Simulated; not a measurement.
# MgIn2O4 (Fd-3m): converging the G0W0 gap

Wanted: a G0W0 gap for MgIn2O4 (Fd-3m) that is converged in bands and cutoff, or an estimate of the limit.

Main program and level: unnamed code; G0W0 on LDA, plane waves, PAW.

Report form: the programs' logs are mostly left out.

## Step 1: The starting structure

The structure is cubic, space group Fd-3m (No. 227). Conventional cell: a = 9.060 Å, b = 9.060 Å, c = 9.060 Å, α = 90.00°, β = 90.00°, γ = 90.00°. Nearest to Mg lie 4 O at 2.05 Å. In has 6 O at 2.21 Å nearest. Nearest to O lie 1 Mg at 2.05 Å and 3 In at 2.21 Å. Farther neighbours and most contacts between anions are not listed.

The cell and positions are those that the Materials Project relaxed with its own functionals (PBE, PBE+U or r2SCAN), kept fixed. The default PAW set here is soft_2. Its files were made with PBE.

## Step 2: 167 empty bands, screening to 54 eV

G0W0 replaces the xc potential by the self-energy, built once from these orbitals. Only a window of levels is corrected, while the sums run over the empty bands that the input names.

input.yaml reads:

```yaml
crystal:
  lattice:
    - [0.0, 4.529841, 4.529841]
    - [4.529841, 0.0, 4.529841]
    - [4.529841, 4.529841, 0.0]
  atoms:
    - { symbol: Mg, position: [0.75, 0.75, 0.75] }
    - { symbol: Mg, position: [0.5, 0.5, 0.5] }
    - { symbol: In, position: [0.625, 0.125, 0.125] }
    - { symbol: In, position: [0.125, 0.125, 0.125] }
    - { symbol: In, position: [0.125, 0.625, 0.125] }
    - { symbol: In, position: [0.125, 0.125, 0.625] }
    - { symbol: O, position: [0.369122, 0.369122, 0.369122] }
    - { symbol: O, position: [0.357366, 0.880878, 0.880878] }
    - { symbol: O, position: [0.880878, 0.880878, 0.357366] }
    - { symbol: O, position: [0.880878, 0.357366, 0.880878] }
    - { symbol: O, position: [0.369122, 0.369122, 0.892634] }
    - { symbol: O, position: [0.369122, 0.892634, 0.369122] }
    - { symbol: O, position: [0.880878, 0.880878, 0.880878] }
    - { symbol: O, position: [0.892634, 0.369122, 0.369122] }
kpoints:
  mp_grid: { grid: [4, 4, 4] }
hamiltonian:
  xc: lda
scf:
  occupations: { method: fixed }
gw:
  n_empty_bands: 167
  ecut_chi: 54
  qp_bands: [v4, c4]
  qp_kpoints: band_edges
  screening: { model: contour_deformation }
```

Launch:

```
$ dft run input.yaml --threads 3 --pin off --max-ram 92160MiB --backend cuda --events-out ev --progress --plain --runs-dir out --devices 1 --max-vram 13GiB
```

It took 17 s on 1 × NVIDIA H100 80GB HBM3 (shared by 6 runs) with 3 threads of AMD EPYC 7R13 (Zen 3), shared host; peak memory 1.3 GiB; 18 s of CPU time.

This step gave:

```yaml
bands_summed: 227
rpa_eps_infinity_on_this_mesh_eigenvalues: 4.152, 4.152, 4.152
plane_waves_in_the_screening_matrix: 169
q_points_in_the_mesh: 64
g0w0_gap_on_the_mesh: 2.944 eV
k_of_the_valence_top: 0, 0, 0
k_of_the_conduction_bottom: 0, 0, 0
starting_gap_on_the_mesh: 1.694 eV
z_at_the_valence_top: 0.7487
z_at_the_conduction_bottom: 0.8243
least_direct_g0w0_gap_on_the_computed_points: 2.944 eV
```

The gap on the mesh goes from 1.69 eV to 2.94 eV, a correction of +1.25 eV. Between the two edge states, bare exchange in place of the xc potential would open the gap by 8.87 eV, and correlation takes back 7.62 eV.

## Step 3: 473 empty bands, screening to 108 eV

Bands and screening cutoff are moved together, since each hides the error of the other.

input.yaml, as its differences from that of step 2:

```diff
@@ -27,4 +27,4 @@
 gw:
-  n_empty_bands: 167
-  ecut_chi: 54
+  n_empty_bands: 473
+  ecut_chi: 108
   qp_bands: [v4, c4]
```

It took 33 s on 1 × NVIDIA H100 80GB HBM3 (shared by 6 runs) with 3 threads; peak memory 1.9 GiB.

This step gave:

```yaml
bands_summed: 533
rpa_eps_infinity_on_this_mesh_eigenvalues: 4.108, 4.108, 4.108
plane_waves_in_the_screening_matrix: 459
q_points_in_the_mesh: 64
g0w0_gap_on_the_mesh: 3.058 eV
k_of_the_valence_top: 0, 0, 0
k_of_the_conduction_bottom: 0, 0, 0
starting_gap_on_the_mesh: 1.694 eV
z_at_the_valence_top: 0.7420
z_at_the_conduction_bottom: 0.8182
least_direct_g0w0_gap_on_the_computed_points: 3.058 eV
```

Against the run with 4×4×4 mesh, 167 empty bands, screening to 54 eV, the gap moves by +0.11 eV.

## Step 4: 1019 empty bands, screening to 180 eV

input.yaml, as its differences from that of step 3:

```diff
@@ -27,4 +27,4 @@
 gw:
-  n_empty_bands: 473
-  ecut_chi: 108
+  n_empty_bands: 1019
+  ecut_chi: 180.0
   qp_bands: [v4, c4]
```

Wall time 66 s (1 × NVIDIA H100 80GB HBM3 (shared by 6 runs) with 3 threads); peak memory 3.7 GiB; 90 s of CPU time.

This step gave:

```yaml
bands_summed: 1079
rpa_eps_infinity_on_this_mesh_eigenvalues: 4.073, 4.073, 4.073
plane_waves_in_the_screening_matrix: 965
g0w0_gap_on_the_mesh: 3.193 eV
k_of_the_valence_top: 0, 0, 0
k_of_the_conduction_bottom: 0, 0, 0
starting_gap_on_the_mesh: 1.694 eV
least_direct_g0w0_gap_on_the_computed_points: 3.193 eV
```

Against the run with 4×4×4 mesh, 473 empty bands, screening to 108 eV, the gap moves by +0.14 eV.

## Step 5: Changing the k mesh: 2×2×2 mesh, 473 empty bands, screening to 108 eV

A second mesh at equal bands and cutoff isolates the sampling error. Bands and cutoff differ from the step before, so it is read against an earlier run that matches them.

input.yaml, as its differences from that of step 4:

```diff
@@ -21,3 +21,3 @@
 kpoints:
-  mp_grid: { grid: [4, 4, 4] }
+  mp_grid: { grid: [2, 2, 2] }
 hamiltonian:
@@ -27,4 +27,4 @@
 gw:
-  n_empty_bands: 1019
-  ecut_chi: 180.0
+  n_empty_bands: 473
+  ecut_chi: 108
   qp_bands: [v4, c4]
```

It took 14 s on 1 × NVIDIA H100 80GB HBM3 (shared by 6 runs) with 3 threads; peak memory 1.3 GiB.

This step gave:

| Item | Value |
| --- | --- |
| bands summed | 533 |
| RPA ε∞ on this mesh (eigenvalues) | 4.998, 4.998, 4.998 |
| plane waves in the screening matrix | 459 |
| G0W0 gap on the mesh | 2.969 eV |
| k of the valence top | 0, 0, 0 |
| k of the conduction bottom | 0, 0, 0 |
| starting gap on the mesh | 1.681 eV |
| least direct G0W0 gap on the computed points | 2.969 eV |

Against the run with 4×4×4 mesh, 473 empty bands, screening to 108 eV, the gap moves by −0.09 eV.

## Step 6: Changing the frequency model: 4×4×4 mesh, 1019 empty bands, screening to 180 eV, plasmon pole

A plasmon pole stands in for the full frequency dependence of the screening; this run shows what that costs in accuracy. Bands and cutoff differ from the step before, so it is read against an earlier run that matches them.

input.yaml, as its differences from that of step 5:

```diff
@@ -21,3 +21,3 @@
 kpoints:
-  mp_grid: { grid: [2, 2, 2] }
+  mp_grid: { grid: [4, 4, 4] }
 hamiltonian:
@@ -27,6 +27,6 @@
 gw:
-  n_empty_bands: 473
-  ecut_chi: 108
+  n_empty_bands: 1019
+  ecut_chi: 180.0
   qp_bands: [v4, c4]
   qp_kpoints: band_edges
-  screening: { model: contour_deformation }
+  screening: { model: godby_needs }
```

Elapsed: 1.9 min, on 1 × NVIDIA H100 80GB HBM3 (shared by 6 runs) with 3 threads; peak memory 9.3 GiB.

This step gave:

```
bands summed                                 : 1079
plasmon-pole fit frequency                   : 29.83 eV
RPA ε∞ on this mesh (eigenvalues)            : 4.073, 4.073, 4.073
plane waves in the screening matrix          : 965
G0W0 gap on the mesh                         : 3.182 eV
k of the valence top                         : 0, 0, 0
k of the conduction bottom                   : 0, 0, 0
starting gap on the mesh                     : 1.694 eV
least direct G0W0 gap on the computed points : 3.182 eV
```

Against the run with 4×4×4 mesh, 1019 empty bands, screening to 180 eV, the gap moves by −0.012 eV.

## Step 7: Changing the files and raising the bands: 4×4×4 mesh, 1511 empty bands, screening to 234 eV, hard PAW files

Other atomic data (hard PAW) test the pseudisation: the cutoff goes from 420 to 930 eV and the valence electrons from 120 to 152, which opens shells that were frozen. Bands and screening cutoff change too, so the step is no clean test of the files.

input.yaml, as its differences from that of step 6:

```diff
@@ -24,2 +24,3 @@
   xc: lda
+  pseudopotentials: { kind: paw, source: dft }
 scf:
@@ -27,6 +28,6 @@
 gw:
-  n_empty_bands: 1019
-  ecut_chi: 180.0
+  n_empty_bands: 1511
+  ecut_chi: 234.0
   qp_bands: [v4, c4]
   qp_kpoints: band_edges
-  screening: { model: godby_needs }
+  screening: { model: contour_deformation }
```

The job ended after 4.8 min (1 × NVIDIA H100 80GB HBM3 (shared by 6 runs) with 3 threads; peak memory 8.6 GiB; 7.5 min of CPU time).

Numbers from this step:

```yaml
bands_summed: 1587
rpa_eps_infinity_on_this_mesh_eigenvalues: 4.066, 4.066, 4.066
plane_waves_in_the_screening_matrix: 1459
g0w0_gap_on_the_mesh: 3.272 eV
k_of_the_valence_top: 0, 0, 0
k_of_the_conduction_bottom: 0, 0, 0
starting_gap_on_the_mesh: 1.698 eV
least_direct_g0w0_gap_on_the_computed_points: 3.272 eV
```

Against the run with 4×4×4 mesh, 1019 empty bands, screening to 180 eV, the gap moves by +0.08 eV.

## Step 8: Convergence and cost

Times are wall times on 1 × NVIDIA H100 80GB HBM3 (shared by 6 runs) with 3 threads of AMD EPYC 7R13 (Zen 3), shared host, good to a factor of about two.

| mesh | files | frequency | bands summed | cutoff (eV) | start (eV) | G0W0 (eV) | time | host memory (GiB) |
| --- | --- | --- | --- | --- | --- | --- | --- | --- |
| 4×4×4 | default PAW | contour deformation | 227 | 54 | 1.694 | 2.944 | 17 s | 1.3 |
| 4×4×4 | default PAW | contour deformation | 533 | 108 | 1.694 | 3.058 | 33 s | 1.9 |
| 4×4×4 | default PAW | contour deformation | 1079 | 180 | 1.694 | 3.193 | 66 s | 3.7 |
| 2×2×2 | default PAW | contour deformation | 533 | 108 | 1.681 | 2.969 | 14 s | 1.3 |
| 4×4×4 | default PAW | plasmon pole | 1079 | 180 | 1.694 | 3.182 | 1.9 min | 9.3 |
| 4×4×4 | hard PAW | contour deformation | 1587 | 234 | 1.698 | 3.272 | 4.8 min | 8.6 |

How the two edges are built up, in eV (the quasiparticle level is the starting level plus Σx plus Σc less Vxc):

| run | edge | start | Σx | Σc | Vxc | Z | QP |
| --- | --- | --- | --- | --- | --- | --- | --- |
| 227 bands | valence top | 6.73 | -26.72 | 4.74 | -21.77 | 0.75 | 6.52 |
| 227 bands | conduction bottom | 8.42 | -11.33 | -2.88 | -15.25 | 0.82 | 9.46 |
| 533 bands | valence top | 6.73 | -26.72 | 4.47 | -21.77 | 0.74 | 6.25 |
| 533 bands | conduction bottom | 8.42 | -11.33 | -3.03 | -15.25 | 0.82 | 9.30 |
| 1079 bands | valence top | 6.73 | -26.72 | 4.21 | -21.77 | 0.74 | 5.99 |
| 1079 bands | conduction bottom | 8.42 | -11.33 | -3.16 | -15.25 | 0.82 | 9.18 |

## Step 9: What came out

```yaml
227_bands_54_ev: 2.944 eV
533_bands_108_ev: 3.058 eV
1079_bands_180_ev: 3.193 eV
estimated_limit_in_bands_and_cutoff: 3.33 eV
mesh_and_start: 4×4×4, LDA
```

A line in one over the bands through the two highest rungs gives 3.33 eV, +0.13 eV from the top rung; the pair below gives 3.14 eV, so the estimate is still climbing. The rungs stand 0.38 eV (227 bands), 0.27 eV (533 bands) and 0.13 eV (1079 bands) from it. From 227 to 1079 bands the gap moves by +0.25 eV while the time grows 4.0-fold. Σc changes by −0.53 eV at the valence top and −0.28 eV at the conduction bottom, so both edges matter. On the 2×2×2 mesh in place of 4×4×4 the gap differs by −0.09 eV, of which −0.01 eV is already in the start. The plasmon-pole model gives −0.01 eV against contour deformation, 1 % of the correction, and saved no time in this program. With hard PAW files and 1587 bands the gap is 3.27 eV; the line for the default PAW files gives 3.24 eV at that count, a difference of +0.04 eV that holds the line's own error too. The many-body steps are scalar-relativistic: spin-orbit coupling is not in them.

[Paths, hosts, dates, memory and timing lines, banners, echoed tables and standing remarks are left out of the program output.]

[Logs are printed without paths, hosts, clocks, repeated set-up lines and the standing remarks that a program may print on its own settings, such as how far it seeks lower states.]

[Runs of the session that timed out or met a known fault of the program may be left out.]

[Cells called generated may have been cut or substituted from an entry of the Crystallography Open Database or the Materials Project.]

[Hosts, paths, dates, database ids (printed as entryN), source tags and the programs' standing remarks are cut or masked in the printed files.]
